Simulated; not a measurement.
**HgS (Cinnabar): given cell or relaxed cell?**

Wanted: the change of the gap of HgS (Cinnabar) on relaxing cell and ions.

Program: an electronic-structure code. Level of theory: PBE, HSE06 and G0W0, plane waves, PAW. Results are calculated unless marked as measured.

## 1. Set-up

The structure is trigonal, space group P3_221 (No. 154). Conventional cell: a = 4.145 Å, b = 4.145 Å, c = 9.496 Å, α = 90.00°, β = 90.00°, γ = 120.00°. Hg has 2 S at 2.37 Å nearest. Nearest to S lie 2 Hg at 2.37 Å. Farther neighbours and most contacts between anions are not listed.

Structure file:

```cif
data_structure
_symmetry_space_group_name_H-M 'P3_221'
_symmetry_Int_Tables_number 154
_cell_length_a 4.1450
_cell_length_b 4.1450
_cell_length_c 9.4960
_cell_angle_alpha 90.000
_cell_angle_beta 90.000
_cell_angle_gamma 120.000
_cell_volume 141.29
loop_
_atom_site_label
_atom_site_type_symbol
_atom_site_symmetry_multiplicity
_atom_site_Wyckoff_symbol
_atom_site_fract_x
_atom_site_fract_y
_atom_site_fract_z
_atom_site_occupancy
Hg1 Hg 3 a 0.71980 0.00000 0.66667 1
S1 S 3 b 0.48890 0.00000 0.16667 1
```

The cell and positions come from the Crystallography Open Database and are kept as given unless a step says otherwise. Spin-orbit coupling is left out unless a step names it. The default PAW set here is soft_2. Its files were made with PBE.

## 2. PBE bands at the given cell

The cheap functional maps the bands first; the places of the edges decide which points the dearer methods must see.

This step: DFT, PBE, plane waves, PAW.

input.yaml

```yaml
crystal:
  lattice:
    - [4.145, 0.0, 0.0]
    - [-2.0725, 3.5896752987, 0.0]
    - [0.0, 0.0, 9.496]
  atoms:
    - { symbol: Hg, position: [0.7198, 0.0, 0.6666666667] }
    - { symbol: Hg, position: [0.0, 0.7198, 0.3333333333] }
    - { symbol: Hg, position: [0.2802, 0.2802, 0.0] }
    - { symbol: S, position: [0.4889, 0.0, 0.1666666667] }
    - { symbol: S, position: [0.0, 0.4889, 0.8333333333] }
    - { symbol: S, position: [0.5111, 0.5111, 0.5] }
kpoints:
  mp_grid: { grid: [6, 6, 4] }
  band_path:
    path:
      - [[0.0, 0.0, 0.0], [0.5, 0.0, 0.0], [0.33333333, 0.33333333, 0.0], [0.0, 0.0, 0.0], [0.0, 0.0, 0.5], [0.5, 0.0, 0.5], [0.33333333, 0.33333333, 0.5], [0.0, 0.0, 0.5]]
      - [[0.5, 0.0, 0.5], [0.5, 0.0, 0.0]]
      - [[0.33333333, 0.33333333, 0.5], [0.33333333, 0.33333333, 0.0]]
    npoints: 10
hamiltonian:
  xc: pbe
scf:
  occupations: { method: fermi_dirac, width: 0.02 }
  n_extra_bands: 6
output:
  eigenvalues: true
  write_density: true
  write_potential: true
  elf: true
  volumetric_format: npy
```

Started as:

```console
> dft run input.yaml --threads 3 --pin off --max-ram 92160MiB --backend cuda --events-out ev --progress --plain --runs-dir out --devices 1 --max-vram 13GiB
```

Numbers of over 12 decimals in the logs are rounded to 6 here.

Log:

```text
scf.n_extra_bands = 6 over 39 filled bands (N_el = 78.0): the run solves 45 bands
GPUs: using 1 of 1 available (devices: 1).
Engine: dft, x86_64-unknown-linux-gnu
Pseudopotentials: kind: paw
Pseudopotential: Hg, paw, valence charge 20, recommended cutoff 420 eV (normal), Hg.paw
Pseudopotential: S, paw, valence charge 6, recommended cutoff 420 eV (normal), S.paw
Functional definition: PBE
  parameter kappa = 0.804
  parameter beta = 0.066725
  exchange = pbe_x(kappa = kappa, mu = beta*pi^2/3)
  correlation = pbe_c(beta = beta)
device memory: the entry about to start is reckoned to put 2.1 GiB on a device that reports 25.8 GiB free (of which the cap on the GPU budget leaves the run 13.0 GiB)
GPU FFT provider: cuFFT
GPU libraries: cuBLAS 13.8.2, cuFFT 12.4.0, cuSOLVER 12.3.4
Crystal: 6 atoms, lattice volume = 141.293 Å³
Basis set: ecut = 420 eV, 2683 PW (Γ)
Bands: 45, of which v1, the nominal top of the filled ones, is band 39 counted from 1 (38 counted from 0)
Symmetry: 6 space group operations
Space group: P3221 (ITA 154), of the structure as read, at distance tolerance 5.2e-5 Å
k-points: 24 of 144 (time reversal used)
Non-local potential: Hg, projectors of the file, l = 0: 3, l = 1: 2, l = 2: 2, l = 3: 1
Non-local potential: S, projectors of the file, l = 0: 2, l = 1: 2, l = 2: 2
PAW form: soft (Blöchl's): semilocal exchange-correlation on the pseudo side does not see the compensation charge
PAW one-centre angular grid: Hg, 590 points (default); XC on 64 Gauss nodes
PAW one-centre angular grid: S, 110 points (default); XC on 64 Gauss nodes
Initial density: superposition of atomic densities (neutral atoms: chi_scale 0, normalization atom), corrected by the library's trained network
Initial wavefunctions: pseudopotential atomic-orbital guess
GPU buffer pool allocated for 57600 grid points (all kernels)
GPU transforms: local potential and band sums: pruned to the plane-wave sphere, on 27×27×64
Functional: x = pbe(κ = 0.804, μ = 0.219515), c = pbe(β = 0.066725)
SCF iter   1: F=—  HF=-44147.269114 eV  |F-HF|=—  |Δ(HF+E_count)|=         —  Δρ=1.49e-3  dr2=2.16e-3  ethr=1.77e-3  ⟨swp⟩=7.6  Hψ=4391  notcnv=0
preconditioner: auto → Resta (q_TF=auto, 2.471 Å⁻¹)  ε∞=6.6  [insulator: Δε(μ)=1.413 eV  Ē_g=9.672 eV  σ=0.020 eV  W_gap=1.00  n_scr=36 (ndim 8)  ℏωp=23.0 eV  f_vac=0.026  D(μ)=0.00/eV (n_scr^D=0)  ε∞_Penn≈6.6]
SCF iter   2: F=—  HF=-44147.270880 eV  |F-HF|=—  |Δ(HF+E_count)|=   1.77e-3  Δρ=7.57e-4  dr2=4.60e-4  ethr=2.76e-6  ⟨swp⟩=2.5  Hψ=2222  notcnv=0  defer=19
SCF iter   3: F=—  HF=-44147.271704 eV  |F-HF|=—  |Δ(HF+E_count)|=   8.24e-4  Δρ=1.67e-4  dr2=3.23e-5  ethr=5.89e-7  ⟨swp⟩=2.0  Hψ=1702  notcnv=0  defer=19
SCF iter   4: F=—  HF=-44147.272419 eV  |F-HF|=—  |Δ(HF+E_count)|=   7.15e-4  Δρ=4.04e-5  dr2=2.61e-6  ethr=4.14e-8  ⟨swp⟩=2.0  Hψ=1704  notcnv=0  defer=19
SCF iter   5: F=—  HF=-44147.272421 eV  |F-HF|=—  |Δ(HF+E_count)|=   1.22e-6  Δρ=1.19e-5  dr2=2.41e-7  ethr=3.35e-9  ⟨swp⟩=2.3  Hψ=1730  notcnv=0  defer=19
SCF iter   6: F=-44147.272421 eV  HF=-44147.272421 eV  |F-HF|=1.21e-8  |Δ(HF+E_count)|=   1.25e-7  Δρ=3.40e-6  dr2=1.92e-8  ethr=1.28e-10  ⟨swp⟩=7.5  Hψ=3080  notcnv=0
SCF 1 converged in 6 iterations: F = -44147.272421 eV  dr2 = 1.92e-8
[...]
device memory: the entry about to start is reckoned to put 2.4 GiB on a device that reports 25.8 GiB free (of which the cap on the GPU budget leaves the run 13.0 GiB)
NSCF: frozen V_eff on 93 k-points
SCF converged after 6 iterations
Free energy (F): -44147.272421 eV
Harris-Foulkes:  -44147.272421 eV  (|F-HF|=1.21e-8)
Internal energy: -44147.272421 eV  (E = F + TS)
E sigma→0 (E₀):  -44147.272421 eV
Fermi energy:    9.648524 eV
--- Per-component energies (eV) ---
  E_band       = -1423.340844
  E_kinetic    = 2130.964629
  E_local      = -9767.160818  (includes V_loc(G=0)·N_el)
  E_nonlocal   = 303.552009
  E_hartree    = 4147.620387
  E_xc         = -952.212988
  E_vxc        = -1048.658047  (∫ρ·V_xc dr)
  E_paw        = -31633.418500  (= ΣΔE_a)
  E_vpaw       = -1337.274508  (= ΣTr[D̂ρ^β])
  E_aug_tail   = 0.002792  (compensation charges beyond the density's cutoff)
  E_ewald      = -8376.619933
  E_smearing   = -0.000000  (= −TS)
  E_closure    = -0.000000  (closes the sum)
  Σ components = -44147.272421   (vs F -44147.272421, Δ=0.00e0)
--- Band table (eV; the first three rows and the last of 24) ---
  k-point 0: bands = [... 35 lower, 7.5240, 8.5759, 8.8955, 8.8955, 10.3435, 12.2858, 12.2858, 13.8294, ... 2 higher]
  k-point 1: bands = [... 35 lower, 7.6520, 8.7262, 8.8456, 8.9295, 10.6051, 11.9650, 12.0886, 13.7231, ... 2 higher]
  k-point 2: bands = [... 35 lower, 7.6164, 8.8232, 8.8916, 8.8916, 11.2639, 11.2639, 11.9392, 13.7466, ... 2 higher]
  k-point 23: bands = [... 35 lower, 6.8919, 6.9634, 6.9634, 8.3438, 11.6695, 12.3242, 12.3242, 13.8637, ... 2 higher]
```

Wall time 9.9 s (1 × NVIDIA H100 80GB HBM3 (shared by 6 runs) with 3 threads of AMD EPYC 7R13 (Zen 3), shared host); peak memory 0.94 GiB; 11 s of CPU time.

This step gave:

- filled bands: 39
- gap: 1.414 eV
- valence top at: k = (0.000, 0.000, 0.300)
- conduction bottom at: Γ
- least direct gap: 1.448 eV

The gap is indirect, with the least direct gap 0.03 eV higher.

## 3. The relaxed cell

Cell and ions were relaxed with PBE; that run is not shown. It left this cell:

Symmetry: P3_221, No. 154, trigonal system. The conventional cell has a = 4.451 Å, b = 4.451 Å, c = 9.762 Å, α = 90.00°, β = 90.00°, γ = 120.00°. Nearest to Hg lie 2 S at 2.37 Å. S has 2 Hg at 2.37 Å nearest. Farther neighbours and most contacts between anions are not listed.

## 4. PBE at the relaxed cell

The cell differs from the one that the last finished run ended in (a 4.145 → 4.451 Å, b 4.145 → 4.451 Å, c 9.496 → 9.762 Å).

input.yaml

```yaml
crystal:
  lattice:
    - [4.4514852354, 0.0, 0.0]
    - [-2.2257426177, 3.8550992984, 0.0]
    - [0.0, 0.0, 9.7619249778]
  atoms:
    - { symbol: Hg, position: [0.7678192697, 0.0, 0.6666666667] }
    - { symbol: Hg, position: [0.0, 0.7678192697, 0.3333333333] }
    - { symbol: Hg, position: [0.2321807303, 0.2321807303, 0.0] }
    - { symbol: S, position: [0.4484360069, 0.0, 0.1666666667] }
    - { symbol: S, position: [0.0, 0.4484360069, 0.8333333333] }
    - { symbol: S, position: [0.5515639931, 0.5515639931, 0.5] }
kpoints:
  mp_grid: { grid: [6, 6, 2] }
  band_path:
    path:
      - [[0.0, 0.0, 0.0], [0.5, 0.0, 0.0], [0.33333333, 0.33333333, 0.0], [0.0, 0.0, 0.0], [0.0, 0.0, 0.5], [0.5, 0.0, 0.5], [0.33333333, 0.33333333, 0.5], [0.0, 0.0, 0.5]]
      - [[0.5, 0.0, 0.5], [0.5, 0.0, 0.0]]
      - [[0.33333333, 0.33333333, 0.5], [0.33333333, 0.33333333, 0.0]]
    npoints: 10
hamiltonian:
  xc: pbe
scf:
  occupations: { method: fermi_dirac, width: 0.02 }
  n_extra_bands: 6
output:
  eigenvalues: true
```

Log:

```text
[...]
GPUs: using 1 of 1 available (devices: 1).
[...]
GPU FFT provider: cuFFT
GPU libraries: cuBLAS 13.8.2, cuFFT 12.4.0, cuSOLVER 12.3.4
Crystal: 6 atoms, lattice volume = 167.524 Å³
Basis set: ecut = 420 eV, 3315 PW (Γ)
Bands: 45, of which v1, the nominal top of the filled ones, is band 39 counted from 1 (38 counted from 0)
[... 1 set-up line as in the run before ...]
[...]
--- Band table (eV; the first three rows and the last of 14) ---
  k-point 0: bands = [... 35 lower, 5.1240, 6.2470, 6.3095, 6.3095, 8.1553, 9.8538, 9.8538, 11.0380, ... 2 higher]
  k-point 1: bands = [... 35 lower, 5.1981, 6.2447, 6.3352, 6.3352, 8.9226, 8.9226, 9.5786, 10.9800, ... 2 higher]
  k-point 2: bands = [... 35 lower, 5.2627, 5.8615, 6.0729, 6.2691, 8.4992, 9.9898, 10.2247, 10.6543, ... 2 higher]
  k-point 13: bands = [... 35 lower, 4.6121, 5.1075, 5.1075, 5.8100, 9.5043, 9.8519, 9.8519, 11.2284, ... 2 higher]
[key lines of the parts left out:]
SCF converged after 6 iterations
Free energy (F): -44147.468178 eV
Fermi energy:    7.256273 eV
```

Run time: 5.8 s. Hardware: 1 × NVIDIA H100 80GB HBM3 (shared by 6 runs) with 3 threads; peak memory 0.92 GiB.

This step gave:

```
gap                  : 1.809 eV
valence top at       : k = (0.000, 0.000, 0.350)
conduction bottom at : Γ
least direct gap     : 1.846 eV
```

The gap is indirect, with the least direct gap 0.04 eV higher.

## 5. HSE06 at the relaxed cell

The screened hybrid is the usual rung above semilocal functionals: a quarter of exact exchange, cut off beyond a few ångström.

This step: DFT, HSE06, plane waves, PAW.

input.yaml, the sections that differ from step 4:

```yaml
kpoints:
  mp_grid: { grid: [6, 6, 2] }
  band_path:
    path:
      - [0.0, 0.0, 0.0]
      - [0.5, 0.0, 0.0]
      - [0.33333333, 0.33333333, 0.0]
      - [0.0, 0.0, 0.5]
      - [0.5, 0.0, 0.5]
      - [0.33333333, 0.33333333, 0.5]
      - [0.0, 0.0, 0.3]
      - [0.0, 0.0, 0.35]
    npoints: 1
hamiltonian:
  xc: hse06
scf:
  occupations: { method: fixed }
  n_extra_bands: 6
# crystal, output: as in step 4
```

Log:

```text
[...]
GPUs: using 1 of 1 available (devices: 1).
[...]
davidson cushion auto → on  (no smearing: the cushion is to keep the highest requested band from converging to the state above it; pin scf.eigensolver.cushion to override)
[...]
GPU FFT provider: cuFFT
GPU libraries: cuBLAS 13.8.2, cuFFT 12.4.0, cuSOLVER 12.3.4
Crystal: 6 atoms, lattice volume = 167.524 Å³
Basis set: ecut = 420 eV, 3315 PW (Γ)
[...]
Fermi energy:    5.633320 eV
[...]
--- Band table (eV; the first three rows and the last of 14) ---
  k-point 0: bands = [... 35 lower, 4.4778, 5.5202, 5.6125, 5.6125, 8.4028, 10.2017, 10.2017, 11.6004, ... 2 higher]
  k-point 1: bands = [... 35 lower, 4.5693, 5.5460, 5.6333, 5.6333, 9.2844, 9.2844, 9.8312, 11.6365, ... 2 higher]
  k-point 2: bands = [... 35 lower, 4.6332, 5.1408, 5.3491, 5.5713, 8.8157, 10.4707, 10.6856, 11.0754, ... 2 higher]
  k-point 13: bands = [... 35 lower, 3.9154, 4.3341, 4.3341, 5.1261, 9.9286, 10.3577, 10.3577, 11.5837, ... 2 higher]
[key lines of the parts left out:]
Free energy (F): -44159.047487 eV
```

Elapsed: 33 s, on 1 × NVIDIA H100 80GB HBM3 (shared by 6 runs) with 3 threads; peak memory 1.5 GiB.

This step gave:

```yaml
gap: 2.754 eV
valence_top_at: k = (0.000, 0.000, 0.300)
conduction_bottom_at: Γ
least_direct_gap: 2.790 eV
```

The gap stands +0.95 eV against PBE.

## 6. G0W0 at the relaxed cell

G0W0 replaces the xc potential by the self-energy, built once from these orbitals. Only a window of levels is corrected, while the sums run over the empty bands that the input names.

This step: G0W0 on PBE, plane waves, PAW.

Edit input.yaml of step 5 so:

```diff
@@ -14,19 +14,11 @@
   mp_grid: { grid: [6, 6, 2] }
-  band_path:
-    path:
-      - [0.0, 0.0, 0.0]
-      - [0.5, 0.0, 0.0]
-      - [0.33333333, 0.33333333, 0.0]
-      - [0.0, 0.0, 0.5]
-      - [0.5, 0.0, 0.5]
-      - [0.33333333, 0.33333333, 0.5]
-      - [0.0, 0.0, 0.3]
-      - [0.0, 0.0, 0.35]
-    npoints: 1
 hamiltonian:
-  xc: hse06
+  xc: pbe
 scf:
   occupations: { method: fixed }
-  n_extra_bands: 6
-output:
-  eigenvalues: true
+gw:
+  n_empty_bands: 500
+  ecut_chi: 120
+  qp_bands: [v2, c2]
+  qp_kpoints: band_edges
+  screening: { model: contour_deformation }
```

Log:

```text
GPUs: using 1 of 1 available (devices: 1).
[...]
GPU FFT provider: cuFFT
GPU libraries: cuBLAS 13.8.2, cuFFT 12.4.0, cuSOLVER 12.3.4
Crystal: 6 atoms, lattice volume = 167.524 Å³
Basis set: ecut = 420 eV, 3315 PW (Γ)
Bands: 47, of which v1, the nominal top of the filled ones, is band 39 counted from 1 (38 counted from 0)
[... 1 set-up line as in the run before ...]
[...]
k-points: 14 of 72 (time reversal used)
[...]
1    41      8.9226   -13.1280    -3.3944   -16.9425  0.7683     9.3451     9.3426  root
[...]
12    38      5.7811   -19.3031     2.4081   -16.2158  0.7334     5.0912     5.1019  root
    12    39      5.7811   -19.3031     2.4081   -16.2158  0.7334     5.0912     5.1019  root
    12    40      9.2985   -10.0704    -3.7933   -14.2584  0.7808     9.6956     9.6932  root
    12    41      9.3863   -10.1680    -3.8090   -14.4144  0.7738     9.8268     9.8237  root
[key lines of the parts left out:]
SCF converged after 6 iterations
Free energy (F): -44147.468178 eV
Fermi energy:    6.335171 eV
```

The job ended after 78 s (1 × NVIDIA H100 80GB HBM3 (shared by 6 runs) with 3 threads; peak memory 2.1 GiB; 2.1 min of CPU time).

Numbers from this step:

```
bands summed                                 : 539
RPA ε∞ on this mesh (eigenvalues)            : 5.267, 5.267, 7.453
plane waves in the screening matrix          : 485
G0W0 gap on the mesh                         : 2.833 eV
k of the valence top                         : 0, 0, -0.5
k of the conduction bottom                   : 0, 0, 0
starting gap on the mesh                     : 1.820 eV
least direct G0W0 gap on the computed points : 2.852 eV
```

The gap on the mesh goes from 1.82 eV to 2.83 eV, a correction of +1.01 eV. Between the two edge states, bare exchange in place of the xc potential would open the gap by 6.37 eV, and correlation takes back 5.36 eV.

## 7. G0W0 at the given cell

input.yaml

```yaml
crystal:
  lattice:
    - [4.145, 0.0, 0.0]
    - [-2.0725, 3.5896752987, 0.0]
    - [0.0, 0.0, 9.496]
  atoms:
    - { symbol: Hg, position: [0.7198, 0.0, 0.6666666667] }
    - { symbol: Hg, position: [0.0, 0.7198, 0.3333333333] }
    - { symbol: Hg, position: [0.2802, 0.2802, 0.0] }
    - { symbol: S, position: [0.4889, 0.0, 0.1666666667] }
    - { symbol: S, position: [0.0, 0.4889, 0.8333333333] }
    - { symbol: S, position: [0.5111, 0.5111, 0.5] }
kpoints:
  mp_grid: { grid: [6, 6, 2] }
hamiltonian:
  xc: pbe
scf:
  occupations: { method: fixed }
gw:
  n_empty_bands: 421
  ecut_chi: 120
  qp_bands: [v2, c2]
  qp_kpoints: band_edges
  screening: { model: contour_deformation }
```

Log:

```text
GPUs: using 1 of 1 available (devices: 1).
[...]
GPU FFT provider: cuFFT
GPU libraries: cuBLAS 13.8.2, cuFFT 12.4.0, cuSOLVER 12.3.4
Crystal: 6 atoms, lattice volume = 141.293 Å³
Basis set: ecut = 420 eV, 2683 PW (Γ)
Bands: 47, of which v1, the nominal top of the filled ones, is band 39 counted from 1 (38 counted from 0)
[... 1 set-up line as in the run before ...]
[...]
k-points: 14 of 72 (time reversal used)
[...]
1    41     11.2644   -13.4965    -3.5236   -17.3633  0.7713    11.6092    11.6076  root
[...]
12    38      8.1071   -20.1181     2.3241   -17.2394  0.7446     7.5464     7.5526  root
    12    39      8.1071   -20.1181     2.3241   -17.2394  0.7446     7.5464     7.5526  root
    12    40     11.3863   -10.5170    -3.8129   -14.6247  0.7860    11.6822    11.6811  root
    12    41     11.7091   -10.4553    -3.8843   -14.6674  0.7765    12.0385    12.0369  root
[key lines of the parts left out:]
SCF converged after 6 iterations
Free energy (F): -44147.268770 eV
Fermi energy:    8.896247 eV
```

Run time: 46 s. Hardware: 1 × NVIDIA H100 80GB HBM3 (shared by 6 runs) with 3 threads; peak memory 1.8 GiB; 74 s of CPU time.

This step gave:

```
bands summed                                 : 460
RPA ε∞ on this mesh (eigenvalues)            : 7.301, 7.301, 9.547
plane waves in the screening matrix          : 425
G0W0 gap on the mesh                         : 2.225 eV
k of the valence top                         : 0, 0, 0
k of the conduction bottom                   : 0, 0, 0
starting gap on the mesh                     : 1.448 eV
least direct G0W0 gap on the computed points : 2.225 eV
```

The gap on the mesh goes from 1.45 eV to 2.22 eV, a correction of +0.78 eV. Between the two edge states, bare exchange in place of the xc potential would open the gap by 5.83 eV, and correlation takes back 5.06 eV. The start differs from the 1.41 eV found before because this mesh misses an edge.

## 8. Together

G0W0 rows are gaps on the mesh, lowered by the amount that the mesh misses the start's edges, a rough step that assumes the same correction there.

```
   level  given cell (eV)  relaxed cell (eV)  change (eV)
     PBE             1.41               1.81        +0.39
   HSE06                -               2.75            -
G0W0@PBE             2.19               2.82        +0.63
```

## 9. What came out

| Property | Result |
| --- | --- |
| volume change | +18.6 % |
| PBE, given cell | 1.41 eV |
| PBE, relaxed cell | 1.81 eV |
| HSE06, relaxed cell | 2.75 eV |
| G0W0@PBE, relaxed cell | 2.82 eV |
| G0W0@PBE, given cell | 2.19 eV |
| known limits | not at the basis limit; no spin-orbit coupling |

What this shows: Relaxation changes the volume by +18.6 % and the gap by +0.39 eV (PBE) and +0.63 eV (G0W0@PBE). Bands and cutoff are finite, so the gap is not at the basis limit. The miss can reach some tenths of an eV and take either sign; the mesh is an error of its own. The many-body steps are scalar-relativistic: spin-orbit coupling is not in them.

[Paths, hosts, dates, memory and timing lines, banners, echoed tables and standing remarks are left out of the program output.]

[Logs are printed without paths, hosts, clocks, repeated set-up lines and the standing remarks that a program may print on its own settings, such as how far it seeks lower states.]

[Runs of the session that timed out or met a known fault of the program may be left out.]

[Cells called generated may have been cut or substituted from an entry of the Crystallography Open Database or the Materials Project.]

[Hosts, paths, dates, database ids (printed as entryN), source tags and the programs' standing remarks are cut or masked in the printed files.]
